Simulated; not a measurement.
# The hydrogen interstitial H_i (bond centre, by S) in SrAl2S4 (Cccm) at charge −1

Wanted: the geometry of H_i (bond centre, by S) at charge −1 in SrAl2S4 (Cccm), and the states that it brings. We take a cell of 56 host atoms with 1 H put in.

Program: an electronic-structure code. Level of theory: plane-wave PAW DFT, PBEsol; relaxation and single points of a defect supercell at fixed charge in a uniform background. Results are calculated unless marked as measured.

### 1. Starting point

The cell holds 57 atoms: 8 Sr, 16 Al, 32 S and 1 H. Its edges and angles: a = 14.695 Å, b = 11.978 Å, c = 11.937 Å, α = 75.8°, β = 52.2°, γ = 52.0°. It derives from SrAl2S4 (space group Cccm). Nearest the centre at fractional (0.352, 0.648, 0.484): H57 at 0.00 Å, Al13 at 1.10 Å, S26 at 1.14 Å, Al10 at 2.40 Å, S29 at 2.66 Å, S47 at 2.98 Å, S53 at 2.98 Å, S31 at 3.51 Å. The cell carries charge −1.

Screening for the image-charge correction: ε∞ = (5.15, 4.65, 4.64), ε0 = (9.32, 8.46, 7.92), from a response run on this crystal (DFPT, PBEsol) at that run's own cell.

The cell's shortest repeat is 11.8 Å.

### 2. Relaxing the atoms, PBEsol

Random displacements of about 0.05 Å break the site symmetry at the start, so that the relaxation can reach a distorted minimum if there is one. Forces are taken at one point at (¼, ¼, ¼). The cell holds 1 electron more than the neutral one, with a uniform background that keeps it neutral on the whole.

The input, qm1.relax/input.yaml:

```yaml
crystal:
  lattice:
    - [0.0, 10.36681709, 10.41477452]
    - [5.91708563, 0.0, 10.41477452]
    - [5.91708563, 10.36681709, 0.0]
  atoms:
    - { symbol: Sr, position: [0.375, 0.875, 0.125] }
    - { symbol: Sr, position: [0.375, 0.875, 0.625] }
    - { symbol: Sr, position: [0.875, 0.375, 0.125] }
    - { symbol: Sr, position: [0.875, 0.375, 0.625] }
    - { symbol: Sr, position: [0.125, 0.625, 0.375] }
    - { symbol: Sr, position: [0.125, 0.625, 0.875] }
    - { symbol: Sr, position: [0.625, 0.125, 0.375] }
    - { symbol: Sr, position: [0.625, 0.125, 0.875] }
    - { symbol: Al, position: [0.11860939, 0.88139061, 0.11981368] }
    - { symbol: Al, position: [0.11860939, 0.88139061, 0.61981368] }
    - { symbol: Al, position: [0.61860939, 0.38139061, 0.11981368] }
    - { symbol: Al, position: [0.61860939, 0.38139061, 0.61981368] }
    - { symbol: Al, position: [0.38139061, 0.61860939, 0.38018632] }
    - { symbol: Al, position: [0.38139061, 0.61860939, 0.88018632] }
    - { symbol: Al, position: [0.88139061, 0.11860939, 0.38018632] }
    - { symbol: Al, position: [0.88139061, 0.11860939, 0.88018632] }
    - { symbol: Al, position: [0.36981368, 0.13018632, 0.36860939] }
    - { symbol: Al, position: [0.36981368, 0.13018632, 0.86860939] }
    - { symbol: Al, position: [0.86981368, 0.63018632, 0.36860939] }
    - { symbol: Al, position: [0.86981368, 0.63018632, 0.86860939] }
    - { symbol: Al, position: [0.13018632, 0.36981368, 0.13139061] }
    - { symbol: Al, position: [0.13018632, 0.36981368, 0.63139061] }
    - { symbol: Al, position: [0.63018632, 0.86981368, 0.13139061] }
    - { symbol: Al, position: [0.63018632, 0.86981368, 0.63139061] }
    - { symbol: S, position: [0.32363615, 0.67636385, 0.09106717] }
    - { symbol: S, position: [0.32363615, 0.67636385, 0.59106717] }
    - { symbol: S, position: [0.82363615, 0.17636385, 0.09106717] }
    - { symbol: S, position: [0.82363615, 0.17636385, 0.59106717] }
    - { symbol: S, position: [0.17636385, 0.82363615, 0.40893283] }
    - { symbol: S, position: [0.17636385, 0.82363615, 0.90893283] }
    - { symbol: S, position: [0.67636385, 0.32363615, 0.40893283] }
    - { symbol: S, position: [0.67636385, 0.32363615, 0.90893283] }
    - { symbol: S, position: [0.34106717, 0.15893283, 0.07363615] }
    - { symbol: S, position: [0.34106717, 0.15893283, 0.57363615] }
    - { symbol: S, position: [0.84106717, 0.65893283, 0.07363615] }
    - { symbol: S, position: [0.84106717, 0.65893283, 0.57363615] }
    - { symbol: S, position: [0.15893283, 0.34106717, 0.42636385] }
    - { symbol: S, position: [0.15893283, 0.34106717, 0.92636385] }
    - { symbol: S, position: [0.65893283, 0.84106717, 0.42636385] }
    - { symbol: S, position: [0.65893283, 0.84106717, 0.92636385] }
    - { symbol: S, position: [0.41743096, 0.91743096, 0.33256904] }
    - { symbol: S, position: [0.41743096, 0.91743096, 0.83256904] }
    - { symbol: S, position: [0.91743096, 0.41743096, 0.33256904] }
    - { symbol: S, position: [0.91743096, 0.41743096, 0.83256904] }
    - { symbol: S, position: [0.08256904, 0.08256904, 0.16743096] }
    - { symbol: S, position: [0.08256904, 0.08256904, 0.66743096] }
    - { symbol: S, position: [0.58256904, 0.58256904, 0.16743096] }
    - { symbol: S, position: [0.58256904, 0.58256904, 0.66743096] }
    - { symbol: S, position: [0.08256904, 0.58256904, 0.16743096] }
    - { symbol: S, position: [0.08256904, 0.58256904, 0.66743096] }
    - { symbol: S, position: [0.58256904, 0.08256904, 0.16743096] }
    - { symbol: S, position: [0.58256904, 0.08256904, 0.66743096] }
    - { symbol: S, position: [0.41743096, 0.41743096, 0.33256904] }
    - { symbol: S, position: [0.41743096, 0.41743096, 0.83256904] }
    - { symbol: S, position: [0.91743096, 0.91743096, 0.33256904] }
    - { symbol: S, position: [0.91743096, 0.91743096, 0.83256904] }
  supercell: [1, 1, 1]
  defects:
    - { interstitial: { symbol: H, position: [0.351651, 0.648349, 0.484073] } }
total_charge: -1
basis:
  ecutwfc: 420
  xc_grid: 2
hamiltonian:
  xc: pbesol
kpoints:
  mp_grid: { grid: [1, 1, 1], shift: [0.25, 0.25, 0.25] }
scf:
  occupations: { method: fixed }
  max_iter: 100
output:
  forces: true
  charged_corrections: { epsilon: [5.15, 4.65, 4.64], static_epsilon: [9.32, 8.46, 7.92] }
relax:
  f_tol: 0.02
  max_steps: 80
  random_displacement: { amplitude: 0.05, seed: 6712 }
checkpoint:
  write: "../qm1.relax.run"
  compress: false
  write_wavefunctions: true
  write_every: 100000
```

Run with:

```
$ dft run input.yaml --threads 4 --pin off --max-ram 7536MiB --backend cpu --events-out ev --progress --plain --runs-dir out
```

Numbers of over 12 decimals in the logs are rounded to 6 here.

What it wrote:

```text
[... repeated set-up lines and file paths are left out, and long positions are rounded to six places ...]
Engine: dft, x86_64-unknown-linux-gnu
Pseudopotentials: kind: paw
Pseudopotential: Sr, paw, valence charge 10, recommended cutoff 420 eV (normal), Sr.paw
Pseudopotential: Al, paw, valence charge 3, recommended cutoff 420 eV (normal), Al.paw
Pseudopotential: S, paw, valence charge 6, recommended cutoff 420 eV (normal), S.paw
Pseudopotential: H, paw, valence charge 1, recommended cutoff 420 eV (normal), H.paw
Functional definition: PBEsol
  exchange = pbesol_x
  correlation = pbesol_c
Crystal: 57 atoms, lattice volume = 1277.713 Å³
Basis set: ecut = 420 eV, 24919 PW (Γ), exchange–correlation on 200×162×160 points (8 copies of the dense FFT grid, shifted against one another)
Bands: 218, of which v1, the nominal top of the filled ones, is band 161 counted from 1 (160 counted from 0)
Symmetry: 1 space group operations
k-points: 1
Non-local potential: Sr, projectors of the file, l = 0: 3, l = 1: 2, l = 2: 2
Non-local potential: Al, projectors of the file, l = 0: 2, l = 1: 2, l = 2: 1
Non-local potential: S, projectors of the file, l = 0: 2, l = 1: 2, l = 2: 2
Non-local potential: H, projectors of the file, l = 0: 2, l = 1: 1
PAW form: soft (Blöchl's): semilocal exchange-correlation on the pseudo side does not see the compensation charge
PAW frozen core: Sr, regenerated for the run's functional, and the local potential with it (the file was generated under x = pbe(κ = 0.804, μ = 0.219515), c = pbe(β = 0.066725))
PAW frozen core: Al, regenerated for the run's functional, and the local potential with it (the file was generated under x = pbe(κ = 0.804, μ = 0.219515), c = pbe(β = 0.066725))
PAW frozen core: S, regenerated for the run's functional, and the local potential with it (the file was generated under x = pbe(κ = 0.804, μ = 0.219515), c = pbe(β = 0.066725))
PAW one-centre angular grid: Sr, 110 points (default); XC on 64 Gauss nodes
PAW one-centre angular grid: Al, 110 points (default); XC on 64 Gauss nodes
PAW one-centre angular grid: S, 110 points (default); XC on 64 Gauss nodes
PAW one-centre angular grid: H, 110 points (default); XC on 64 Gauss nodes
Initial density: superposition of atomic densities (neutral atoms scaled as one to the charged cell's electrons: chi_scale 0, normalization atom), corrected by the library's trained network
Initial wavefunctions: pseudopotential atomic-orbital guess
Functional: x = pbesol(κ = 0.804, μ = 0.123457), c = pbesol(β = 0.046)
SCF iter   1: F=—  HF=-64726.436646 eV  |F-HF|=—  |Δ(HF+E_count)|=         —  Δρ=8.51e-3  dr2=2.09e0  ethr=1.77e-3  ⟨swp⟩=9.0  Hψ=795  notcnv=0  defer=54
preconditioner: auto → Resta (q_TF=auto, 2.168 Å⁻¹)  ε∞=3.9  [insulator: Δε(μ)=0.303 eV  Ē_g=9.696 eV  n_scr=192 (ndim 8)  ℏωp=16.6 eV  f_vac=0.035  ε∞_Penn≈3.9]
SCF iter   2: F=—  HF=-64725.996833 eV  |F-HF|=—  |Δ(HF+E_count)|=   4.40e-1  Δρ=3.54e-3  dr2=2.62e-1  ethr=6.50e-4  ⟨swp⟩=4.0  Hψ=335  notcnv=0  defer=54
SCF iter   3: F=—  HF=-64725.953232 eV  |F-HF|=—  |Δ(HF+E_count)|=   4.36e-2  Δρ=1.84e-3  dr2=1.07e-1  ethr=8.13e-5  ⟨swp⟩=4.0  Hψ=326  notcnv=0  defer=55
SCF iter   4: F=—  HF=-64725.944080 eV  |F-HF|=—  |Δ(HF+E_count)|=   9.15e-3  Δρ=7.18e-4  dr2=1.99e-2  ethr=3.32e-5  ⟨swp⟩=5.0  Hψ=272  notcnv=0  defer=55
SCF iter   5: F=—  HF=-64725.945344 eV  |F-HF|=—  |Δ(HF+E_count)|=   1.26e-3  Δρ=2.01e-4  dr2=1.39e-3  ethr=6.17e-6  ⟨swp⟩=4.0  Hψ=325  notcnv=0  defer=55
SCF iter   6: F=—  HF=-64725.947234 eV  |F-HF|=—  |Δ(HF+E_count)|=   1.89e-3  Δρ=8.53e-5  dr2=3.47e-4  ethr=4.33e-7  ⟨swp⟩=3.0  Hψ=318  notcnv=0  defer=55
SCF iter   7: F=—  HF=-64725.947503 eV  |F-HF|=—  |Δ(HF+E_count)|=   2.69e-4  Δρ=4.78e-5  dr2=1.19e-4  ethr=1.08e-7  ⟨swp⟩=3.0  Hψ=265  notcnv=0  defer=55
SCF iter   8: F=—  HF=-64725.947531 eV  |F-HF|=—  |Δ(HF+E_count)|=   2.75e-5  Δρ=1.49e-5  dr2=1.21e-5  ethr=3.70e-8  ⟨swp⟩=3.0  Hψ=265  notcnv=0  defer=55
SCF iter   9: F=-64725.947533 eV  HF=-64725.947534 eV  |F-HF|=2.28e-7  |Δ(HF+E_count)|=   2.56e-6  Δρ=4.68e-6  dr2=8.90e-7  ethr=3.11e-9  ⟨swp⟩=8.0  Hψ=701  notcnv=0
SCF 1 converged in 9 iterations: F = -64725.947533 eV  dr2 = 8.90e-7
  greatest PAW one-centre occupation: 0.986 electrons in one spin orbital (limit 2), on the Sr atom at site 3 (counted from 0), in its partial waves of l = 0
relax step   1: F+E_penalty+E_count = -64725.94753332 eV  Δ(F+E_penalty+E_count) = +0.000e0 eV  max|allowed force component| = 1.729e1 eV/Å  Δτ_max = 0.0000 Å  (9 SCF iters, dr2 threshold 1.00e-5 eV, accepted)
[... the SCF cycles and remarks between the steps are left out from here to the last step ...]
relax step   2: F+E_penalty+E_count = -64730.65206950 eV  Δ(F+E_penalty+E_count) = -4.705e0 eV  max|allowed force component| = 8.833e0 eV/Å  Δτ_max = 0.1938 Å  (7 SCF iters, dr2 threshold 1.00e-4 eV, accepted)
relax step   3: F+E_penalty+E_count = -64733.65024125 eV  Δ(F+E_penalty+E_count) = -2.998e0 eV  max|allowed force component| = 4.650e0 eV/Å  Δτ_max = 0.1947 Å  (6 SCF iters, dr2 threshold 1.00e-4 eV, accepted)
relax step   4: F+E_penalty+E_count = -64734.97591933 eV  Δ(F+E_penalty+E_count) = -1.326e0 eV  max|allowed force component| = 2.218e0 eV/Å  Δτ_max = 0.1933 Å  (5 SCF iters, dr2 threshold 1.00e-4 eV, accepted)
relax step   5: F+E_penalty+E_count = -64735.71226512 eV  Δ(F+E_penalty+E_count) = -7.363e-1 eV  max|allowed force component| = 1.258e0 eV/Å  Δτ_max = 0.1948 Å  (5 SCF iters, dr2 threshold 1.00e-4 eV, accepted)
relax step   6: F+E_penalty+E_count = -64736.00153702 eV  Δ(F+E_penalty+E_count) = -2.893e-1 eV  max|allowed force component| = 1.135e0 eV/Å  Δτ_max = 0.1974 Å  (4 SCF iters, dr2 threshold 1.00e-4 eV, accepted)
relax step   7: F+E_penalty+E_count = -64736.18949456 eV  Δ(F+E_penalty+E_count) = -1.880e-1 eV  max|allowed force component| = 8.823e-1 eV/Å  Δτ_max = 0.1958 Å  (4 SCF iters, dr2 threshold 1.00e-4 eV, accepted)
relax step   8: F+E_penalty+E_count = -64736.32726373 eV  Δ(F+E_penalty+E_count) = -1.378e-1 eV  max|allowed force component| = 5.420e-1 eV/Å  Δτ_max = 0.1917 Å  (4 SCF iters, dr2 threshold 1.00e-4 eV, accepted)
relax step   9: F+E_penalty+E_count = -64736.42918541 eV  Δ(F+E_penalty+E_count) = -1.019e-1 eV  max|allowed force component| = 3.418e-1 eV/Å  Δτ_max = 0.1951 Å  (4 SCF iters, dr2 threshold 1.00e-4 eV, accepted)
relax step  10: F+E_penalty+E_count = -64736.52824798 eV  Δ(F+E_penalty+E_count) = -9.906e-2 eV  max|allowed force component| = 4.278e-1 eV/Å  Δτ_max = 0.1952 Å  (4 SCF iters, dr2 threshold 4.41e-5 eV, accepted)
relax step  11: F+E_penalty+E_count = -64736.65229628 eV  Δ(F+E_penalty+E_count) = -1.240e-1 eV  max|allowed force component| = 5.812e-1 eV/Å  Δτ_max = 0.1961 Å  (4 SCF iters, dr2 threshold 7.28e-5 eV, accepted)
relax step  12: F+E_penalty+E_count = -64736.83328664 eV  Δ(F+E_penalty+E_count) = -1.810e-1 eV  max|allowed force component| = 7.299e-1 eV/Å  Δτ_max = 0.1961 Å  (4 SCF iters, dr2 threshold 1.00e-4 eV, accepted)
relax step  13: F+E_penalty+E_count = -64737.05674695 eV  Δ(F+E_penalty+E_count) = -2.235e-1 eV  max|allowed force component| = 6.546e-1 eV/Å  Δτ_max = 0.1953 Å  (5 SCF iters, dr2 threshold 1.00e-4 eV, accepted)
relax step  14: F+E_penalty+E_count = -64737.23911786 eV  Δ(F+E_penalty+E_count) = -1.824e-1 eV  max|allowed force component| = 5.863e-1 eV/Å  Δτ_max = 0.1975 Å  (5 SCF iters, dr2 threshold 1.00e-4 eV, accepted)
relax step  15: F+E_penalty+E_count = -64737.35713617 eV  Δ(F+E_penalty+E_count) = -1.180e-1 eV  max|allowed force component| = 2.267e-1 eV/Å  Δτ_max = 0.1949 Å  (4 SCF iters, dr2 threshold 1.00e-4 eV, accepted)
relax step  16: F+E_penalty+E_count = -64737.44275562 eV  Δ(F+E_penalty+E_count) = -8.562e-2 eV  max|allowed force component| = 1.922e-1 eV/Å  Δτ_max = 0.1921 Å  (5 SCF iters, dr2 threshold 7.68e-6 eV, accepted)
relax step  17: F+E_penalty+E_count = -64737.49651994 eV  Δ(F+E_penalty+E_count) = -5.376e-2 eV  max|allowed force component| = 1.303e-1 eV/Å  Δτ_max = 0.1925 Å  (6 SCF iters, dr2 threshold 5.52e-6 eV, accepted)
relax step  18: F+E_penalty+E_count = -64737.53729778 eV  Δ(F+E_penalty+E_count) = -4.078e-2 eV  max|allowed force component| = 1.219e-1 eV/Å  Δτ_max = 0.1951 Å  (5 SCF iters, dr2 threshold 7.79e-6 eV, accepted)
relax step  19: F+E_penalty+E_count = -64737.56010761 eV  Δ(F+E_penalty+E_count) = -2.281e-2 eV  max|allowed force component| = 1.043e-1 eV/Å  Δτ_max = 0.1953 Å  (5 SCF iters, dr2 threshold 6.82e-6 eV, accepted)
relax step  20: F+E_penalty+E_count = -64737.56656077 eV  Δ(F+E_penalty+E_count) = -6.453e-3 eV  max|allowed force component| = 7.023e-2 eV/Å  Δτ_max = 0.0605 Å  (5 SCF iters, dr2 threshold 7.97e-6 eV, accepted)
relax step  21: F+E_penalty+E_count = -64737.56862049 eV  Δ(F+E_penalty+E_count) = -2.060e-3 eV  max|allowed force component| = 2.353e-2 eV/Å  Δτ_max = 0.0368 Å  (5 SCF iters, dr2 threshold 2.24e-6 eV, accepted)
relax step  22: F+E_penalty+E_count = -64737.56884768 eV  Δ(F+E_penalty+E_count) = -2.272e-4 eV  max|allowed force component| = 3.246e-2 eV/Å  Δτ_max = 0.0235 Å  (5 SCF iters, accepted)
relax step  23: F+E_penalty+E_count = -64737.56891619 eV  Δ(F+E_penalty+E_count) = -6.851e-5 eV  max|allowed force component| = 4.519e-2 eV/Å  Δτ_max = 0.0094 Å  (5 SCF iters, accepted)
relax step  24: F+E_penalty+E_count = -64737.56924950 eV  Δ(F+E_penalty+E_count) = -3.333e-4 eV  max|allowed force component| = 5.376e-3 eV/Å  Δτ_max = 0.0079 Å  (4 SCF iters, dr2 threshold 2.04e-6 eV, accepted)
iter 1 solved again at ethr=7.27e-11 eV; its pass at ethr=3.10e-3 eV (dr2=2.34e-7 eV) is discarded
SCF iter   1: F=—  HF=-64737.569265 eV  |F-HF|=—  |Δ(HF+E_count)|=         —  Δρ=3.84e-6  dr2=2.34e-7  ethr=7.27e-11  ⟨swp⟩=1.0  Hψ=502  notcnv=0  defer=52
SCF iter   2: F=-64737.569250 eV  HF=-64737.569250 eV  |F-HF|=4.01e-8  |Δ(HF+E_count)|=   1.56e-5  Δρ=2.23e-6  dr2=7.98e-8  ethr=3.11e-11  ⟨swp⟩=3.0  Hψ=692  notcnv=0
SCF 25 converged in 2 iterations: F = -64737.569250 eV  dr2 = 7.98e-8
relax step  25: F+E_penalty+E_count = -64737.56924955 eV  Δ(F+E_penalty+E_count) = -4.444e-8 eV  max|allowed force component| = 5.381e-3 eV/Å  Δτ_max = 0.0000 Å  (2 SCF iters, accepted)
NSCF: frozen V_eff on 1 k-points
the band table was solved once a step of the walk had ended and its energy, with any forces and stress, was formed, with the checks that follow a solve (1225 applications of the Hamiltonian). They found nothing against the state; [...]
SCF converged after 2 iterations
Free energy (F): -64737.569250 eV
Harris-Foulkes:  -64737.569250 eV  (|F-HF|=4.01e-8)
Internal energy: -64737.569250 eV  (E = F + TS)
E sigma→0 (E₀):  -64737.569250 eV
Fermi energy:    5.117700 eV
--- Per-component energies (eV) ---
  E_band       = -971.397703
  E_kinetic    = 5812.395542
  E_local      = -10267.271847  (includes V_loc(G=0)·N_el)
  E_nonlocal   = 2705.707736
  E_hartree    = 2969.383263
  E_xc         = -5120.548879
  E_vxc        = -4607.792079  (∫ρ·V_xc dr)
  E_paw        = -47128.441315  (= ΣΔE_a)
  E_vpaw       = -553.202160  (= ΣTr[D̂ρ^β])
  E_aug_tail   = -0.001178  (compensation charges beyond the density's cutoff)
  E_ewald      = -13712.155953
  E_core_change = 3.363381  (= ΣΔE_core)
  E_smearing   = -0.000000  (= −TS)
  E_closure    = -0.000000  (closes the sum)
  E_deformation_potential = -12.312432  (in the stress; not in F)
  Σ components = -64737.569250   (vs F -64737.569250, Δ=0.00e0)
--- Forces (eV/Å), atoms counted from 1 ---
  atom   1  Sr     0.00138774    -0.00222510    -0.00086105
  atom   2  Sr     0.00056501     0.00061671     0.00005805
  [... 7 atoms left out ...]
  atom  10  Al     0.00003793    -0.00090248    -0.00072505
  [... 2 atoms left out ...]
  atom  13  Al    -0.00072725    -0.00063943    -0.00021523
  [... 12 atoms left out ...]
  atom  26  S     -0.00512635    -0.00244815     0.00440400
  [... 2 atoms left out ...]
  atom  29  S      0.00320059     0.00005841    -0.00067830
  [... 1 atom left out ...]
  atom  31  S      0.00099040     0.00017810    -0.00036200
  [... 9 atoms left out ...]
  atom  41  S     -0.00086960     0.00087758    -0.00097628
  [... 5 atoms left out ...]
  atom  47  S      0.00084515     0.00245327     0.00026628
  [... 2 atoms left out ...]
  atom  50  S     -0.00035821     0.00089275    -0.00093917
  [... 2 atoms left out ...]
  atom  53  S     -0.00140563    -0.00017998    -0.00122378
  [... 3 atoms left out ...]
  atom  57  H      0.00161376     0.00111661    -0.00123603
  max |Σ_I F_I| component: 7.38e-5 eV/Å
--- Charged-cell corrections in eV (Makov–Payne, q = -1.000 e, ε = [9.320, 8.460, 7.920]) ---
  F (periodic)     = -64737.569250  (uncorrected; the corrections below are reported, never added to it)
  E_corr1          = +0.223219  (monopole, q²α_M/2ε̄L, of the cell on which ε is isotropic)
  F Makov-Payne    = -64737.346031  (F + E_corr1; no measured alignment; for a localised charge, not one spread in a band: unchecked)
  no potential alignment in this run, which stands beside a crystal: run the host's input off dft write-host-input, and read the two finished runs by dft place-levels (neither reads a slab, a wire or a sheet, whose cell leaves a vacuum)
--- Band table (eV) ---
  k-point 0: bands = ["-29.1859", "-29.1744", "-29.1052", "-29.0824", [... 210 left out ...] "10.7516", "10.7713", "10.8167", "10.8262"]
--- Relaxed structure (25 steps of the walk, 25 accepted, 0 SCFs on fresh bases) ---
  F+E_penalty+E_count = -64737.56924955 eV   max|allowed force component| = 5.381e-3 eV/Å
  atoms:
    - { symbol: Sr, position: [0.367094, 0.879467, 0.124455] }
    - { symbol: Sr, position: [0.375447, 0.864210, 0.620544] }
    [... 7 atoms left out ...]
    - { symbol: Al, position: [0.115216, 0.877095, 0.625156] }
    [... 2 atoms left out ...]
    - { symbol: Al, position: [0.428206, 0.619727, 0.369202] }
    [... 12 atoms left out ...]
    - { symbol: S, position: [0.303091, 0.678112, 0.618596] }
    [... 2 atoms left out ...]
    - { symbol: S, position: [0.200295, 0.813473, 0.402880] }
    [... 1 atom left out ...]
    - { symbol: S, position: [0.671333, 0.315570, 0.419314] }
    [... 9 atoms left out ...]
    - { symbol: S, position: [0.410399, 0.921833, 0.332704] }
    [... 5 atoms left out ...]
    - { symbol: S, position: [0.590112, 0.586231, 0.112808] }
    [... 2 atoms left out ...]
    - { symbol: S, position: [0.078055, 0.583282, 0.674065] }
    [... 2 atoms left out ...]
    - { symbol: S, position: [0.423282, 0.431618, 0.345292] }
    [... 3 atoms left out ...]
    - { symbol: H, position: [0.559457, 0.596447, 0.359568] }
```

Run time: 1.8 min. Hardware: 4 threads of Intel Xeon 6975P-C (Granite Rapids), shared host; peak memory 1.9 GiB.

(Continued in part 2 of 2.)

[Logs are printed without paths, hosts, clocks, repeated set-up lines and the standing remarks that a program may print on its own settings, such as how far it seeks lower states.]

[Hosts, paths, dates, database ids (printed as entryN), source tags and the programs' standing remarks are cut or masked in the printed files.]

[A defect's name tells the site on which it was built; relaxed atoms can leave that site.]

[For some hosts the program warned that the k-mesh of the response run may be too coarse for force constants and the static dielectric constant; such warnings are not shown here.]
